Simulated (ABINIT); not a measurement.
## Quasiparticle gap of TlBr (Pm-3m) in ABINIT

Aim: the G0W0 gap of TlBr (Pm-3m) on PBE, step by step.

Main program and level: ABINIT 10.8.3; PBE and many-body steps on it, plane waves.

**1. Set-up**

It takes space group Pm-3m (No. 221, cubic). Conventional cell: a = 3.980 Å, b = 3.980 Å, c = 3.980 Å, α = 90.00°, β = 90.00°, γ = 90.00°. Nearest to Tl lie 8 Br at 3.45 Å. Nearest to Br lie 8 Tl at 3.45 Å. Farther neighbours and most contacts between anions are not listed.

The cell and positions come from the Crystallography Open Database and are kept as given unless a step says otherwise. Spin-orbit coupling is left out unless a step names it.

**2. Ground state**

This step: ABINIT 10.8.3; DFT, PBE, plane waves, norm-conserving pseudopotentials.

The ground-state density comes first.

run.abi reads:

```
acell 3*1.0 Angstrom
rprim 
  3.980000000000 0.000000000000 0.000000000000
  0.000000000000 3.980000000000 0.000000000000
  0.000000000000 0.000000000000 3.980000000000
ntypat 2
znucl 81 35
natom 2
typat 1 2
xred 
  0.000000000000 0.000000000000 0.000000000000
  0.500000000000 0.500000000000 0.500000000000
pp_dirpath "pseudos"
pseudos "Tl.upf, Br.upf"
ecut 27
ngkpt 6 6 6
nshiftk 1
shiftk 0 0 0
kptopt 1
chksymbreak 0
nband 15
occopt 1
tolvrs 1e-10
nstep 60
prtwf 0
optforces 0
optstress 0
indata_prefix "in"
outdata_prefix "out"
tmpdata_prefix "tmp"
```

Started as:

```console
OMP_NUM_THREADS=1 mpirun -n 4 abinit run.abi > log
```

Numbers of over 12 decimals in the logs are rounded to 6 here.

The program printed:

```text
.Version 10.8.3 of ABINIT. v10.8.2 released Aug 2026.

 Symmetries : space group Pm -3 m (#221); Bravais cP (primitive cubic)
================================================================================
 Values of the parameters that define the memory need of the present run
     intxc =       0    ionmov =       0      iscf =       7    lmnmax =       6
     lnmax =       6     mgfft =      36  mpssoang =       3    mqgrid =    3001
     natom =       2  nloc_mem =       1    nspden =       1   nspinor =       1
    nsppol =       1      nsym =      48    n1xccc =    2501    ntypat =       2
    occopt =       1   xclevel =       2
-    mband =          15        mffmem =           1         mkmem =           5
       mpw =        2884          nfft =       46656          nkpt =          20
================================================================================
  Rough estimation (10% accuracy) of disk space for files :
================================================================================

--------------------------------------------------------------------------------
------------- Echo of variables that govern the present computation ------------
--------------------------------------------------------------------------------
 -outvars: echo values of preprocessed input variables --------
            acell      1.8897261259E+00  1.8897261259E+00  1.8897261259E+00 Bohr

      chksymbreak           0
             ecut      2.70000000E+01 Hartree
-          fftalg         312

              ixc     -101130
              kpt      0.00000000E+00  0.00000000E+00  0.00000000E+00
                       1.66666667E-01  0.00000000E+00  0.00000000E+00
                       3.33333333E-01  0.00000000E+00  0.00000000E+00
                       5.00000000E-01  0.00000000E+00  0.00000000E+00
                       1.66666667E-01  1.66666667E-01  0.00000000E+00
                       3.33333333E-01  1.66666667E-01  0.00000000E+00
                       5.00000000E-01  1.66666667E-01  0.00000000E+00
                       3.33333333E-01  3.33333333E-01  0.00000000E+00
                       5.00000000E-01  3.33333333E-01  0.00000000E+00
   [... 9 further rows ...]
                       5.00000000E-01  5.00000000E-01  3.33333333E-01
                       5.00000000E-01  5.00000000E-01  5.00000000E-01
         kptrlatt        6    0    0      0    6    0      0    0    6
          kptrlen      4.51266599E+01
P           mkmem           5
            natom           2
            nband          15
            ngfft          36      36      36
             nkpt          20
            nstep          60
             nsym          48
           ntypat           2
              occ      2.000000  2.000000  2.000000  2.000000  2.000000  2.000000
                       2.000000  2.000000  2.000000  2.000000  0.000000  0.000000
[...]
optforces           0
        optstress           0
            prtwf           0
            rprim      3.9800000000E+00  0.0000000000E+00  0.0000000000E+00
[...]
spgroup         221

           tolvrs      1.00000000E-10

             xred      0.0000000000E+00  0.0000000000E+00  0.0000000000E+00
[...]
znucl       81.00000   35.00000

================================================================================

 chkinp: Checking input parameters for consistency.

================================================================================
== DATASET  1 ==================================================================
-   mpi_nproc: 4, omp_nthreads: 1 (-1 if OMP is not activated)

--- !DatasetInfo
iteration_state: {dtset: 1, }
dimensions: {natom: 2, nkpt: 20, mband: 15, nsppol: 1, nspinor: 1, nspden: 1, mpw: 2884, }
cutoff_energies: {ecut:  27.0, pawecutdg:  -1.0, }
electrons: {nelect:   2.00000000E+01, charge:   0.00000000E+00, occopt:   1.00000000E+00, tsmear:   1.00000000E-02, }

 Real(R)+Recip(G) space primitive vectors, cartesian coordinates (Bohr,Bohr^-1):
 R(1)=  7.5211100  0.0000000  0.0000000  G(1)=  0.1329591  0.0000000  0.0000000
 R(2)=  0.0000000  7.5211100  0.0000000  G(2)=  0.0000000  0.1329591  0.0000000
 R(3)=  0.0000000  0.0000000  7.5211100  G(3)=  0.0000000  0.0000000  0.1329591
 Unit cell volume ucvol=  4.2544735E+02 bohr^3
 Angles (23,13,12)=  9.00000000E+01  9.00000000E+01  9.00000000E+01 degrees

 getcut: wavevector=  0.0000  0.0000  0.0000  ngfft=  36  36  36
         ecut(hartree)=     27.000   => boxcut(ratio)=   2.04632

--- Pseudopotential description ------------------------------------------------
- Tl Generated using ONCVPSP code by D. R. Hamann
- 81.00000  13.00000  171031                  znucl, zion, pspdat
12 -101130 2 -1 2032                          pspcod,pspxc,lmax,lloc,mmax
     nproj     2     2     2
  pspatm : epsatm=   37.39256818
         --- l  ekb(1:nproj) -->
[...]
pspatm: atomic psp has been read  and splines computed

- Br Generated using ONCVPSP code by D. R. Hamann
- 35.00000   7.00000  171031                  znucl, zion, pspdat
12 -101130 2 -1 1098                          pspcod,pspxc,lmax,lloc,mmax
     nproj     2     2     2
  pspatm : epsatm=   11.64859065
         --- l  ekb(1:nproj) -->
[...]
2    2.589748    0.385882
 pspatm: atomic psp has been read  and splines computed

   9.80823177E+02                                ecore*ucvol(ha*bohr**3)
--------------------------------------------------------------------------------

_setup2: Arith. and geom. avg. npw (full set) are    2849.171    2849.147

================================================================================

--- !BeginCycle
iteration_state: {dtset: 1, }
solver: {iscf: 7, nstep: 60, nline: 4, wfoptalg: 0, }
tolerances: {tolvrs: 1.00E-10, }

     iter   Etot(hartree)      deltaE(h)  residm     vres2
 ETOT  1  -76.456640798000    -7.646E+01 2.805E-01 7.378E+01
 ETOT  2  -76.598366884631    -1.417E-01 1.146E-02 8.675E+00
 ETOT  3  -76.601311766429    -2.945E-03 2.640E-03 2.864E-01
 ETOT  4  -76.601339898130    -2.813E-05 2.942E-03 2.818E-02
 ETOT  5  -76.601342932214    -3.034E-06 1.358E-03 1.153E-03
 ETOT  6  -76.601343338626    -4.064E-07 9.172E-04 7.535E-05
 ETOT  7  -76.601343353383    -1.476E-08 3.044E-04 6.304E-07
 ETOT  8  -76.601343353504    -1.210E-10 1.802E-04 2.865E-08
 ETOT  9  -76.601343353511    -7.191E-12 9.816E-05 3.040E-10
 ETOT 10  -76.601343353511     2.842E-13 7.309E-05 1.803E-12

 At SCF step   10       vres2   =  1.80E-12 < tolvrs=  1.00E-10 =>converged.

--- !ResultsGS
iteration_state: {dtset: 1, }
comment   : Summary of ground state results
lattice_vectors:
- [  7.5211100,   0.0000000,   0.0000000, ]
- [  0.0000000,   7.5211100,   0.0000000, ]
- [  0.0000000,   0.0000000,   7.5211100, ]
lattice_lengths: [   7.52111,    7.52111,    7.52111, ]
lattice_angles: [ 90.000,  90.000,  90.000, ] # degrees, (23, 13, 12)
lattice_volume:   4.2544735E+02
convergence: {deltae:  2.842E-13, res2:  1.803E-12, residm:  7.309E-05, diffor:  0.000E+00, }
etotal    :  -7.66013434E+01
entropy   :   0.00000000E+00
fermie    :   8.04876558E-02
cartesian_stress_tensor: null
pressure_GPa: null
xred      :
- [  0.0000E+00,   0.0000E+00,   0.0000E+00, Tl]
- [  5.0000E-01,   5.0000E-01,   5.0000E-01, Br]
cartesian_forces: null
force_length_stats: {min: null, max: null, mean: null, }

 Integrated electronic density in atomic spheres:
 ------------------------------------------------
 Atom  Sphere_radius  Integrated_density
    1        2.00000          9.44860203
    2        2.00000          4.24963989
================================================================================

 ----iterations are completed or convergence reached----

 Mean square residual over all n,k,spin=   45.575E-08; max=  73.094E-06
 reduced coordinates (array xred) for    2 atoms
       0.000000000000      0.000000000000      0.000000000000
       0.500000000000      0.500000000000      0.500000000000
 rms dE/dt=  0.0000E+00; max dE/dt=  0.0000E+00; dE/dt below (all hartree)
    1       0.000000000000      0.000000000000      0.000000000000
    2       0.000000000000      0.000000000000      0.000000000000

 cartesian coordinates (angstrom) at end:
    1      0.000000     0.000000     0.000000
    2      1.990000     1.990000     1.990000
 length scales=  1.889726125908  1.889726125908  1.889726125908 bohr
              =  1.000000000000  1.000000000000  1.000000000000 angstroms
 prteigrs : about to open file out_EIG
 Fermi (or HOMO) energy (hartree) =   0.08049   Average Vxc (hartree)=  -0.33853
 Eigenvalues (hartree) for nkpt=  20  k points:
 kpt#   1, nband= 15, wtk=  0.00463, kpt=  0.0000  0.0000  0.0000 (reduced coord)
  -0.42420   -0.29061   -0.29061   -0.28411   -0.28411   -0.28411   -0.09038    0.03280
   0.03280    0.03280    0.33848    0.33848    0.34607    0.34607    0.34607
 prteigrs : prtvol=0 or 1, do not print more k-points.

--- !EnergyTerms
iteration_state     : {dtset: 1, }
comment             : Components of total free energy in Hartree
kinetic             :  3.58163120557547E+01
hartree             :  1.40299657605993E+01
xc                  : -2.43624494170998E+01
Ewald energy        : -5.08224982078209E+01
psp_core            :  2.30539263464795E+00
local_psp           : -4.51301396610092E+01
non_local_psp       : -8.43792651858310E+00
total_energy        : -7.66013433535110E+01
total_energy_eV     : -2.08442874095340E+03
band_energy         : -3.69832734949611E+00

== END DATASET(S) ==============================================================
================================================================================

 -outvars: echo values of variables after computation  --------
           etotal     -7.6601343354E+01
            nband          15
             nkpt          20
          spgroup         221
 [... the other variables as echoed above ...]

 Calculation completed.
```

It took 8.5 s on 4 MPI ranks of Arm Neoverse V1, shared host; peak memory 0.28 GiB; 34 s of CPU time.

This step gave:

```yaml
total_energy: -2084.4287 eV
gap: 1.863 eV
k_of_the_valence_top: 0.5, 0, 0
k_of_the_conduction_bottom: 0.5, 0, 0
least_direct_gap: 1.863 eV
```

The gap is direct, at (0.500, 0.000, 0.000).

[end of part 1 of 3]

[Paths, hosts, dates, memory and timing lines, banners, echoed tables and standing remarks are left out of the program output.]

[Logs are printed without paths, hosts, clocks, repeated set-up lines and the standing remarks that a program may print on its own settings, such as how far it seeks lower states.]

[Runs of the session that timed out or met a known fault of the program may be left out.]

[Hosts, paths, dates, database ids (printed as entryN), source tags and the programs' standing remarks are cut or masked in the printed files.]

[G0W0 gaps are taken among the corrected bands and points alone; a level outside them can change the order at an edge.]

[Where the unnamed code stands beside ABINIT at settings called matched, ABINIT's density can come from a denser mesh and the files from another edition; pairs whose starting gaps differed by over 0.03 eV were left out, so agreement reads better than it is.]
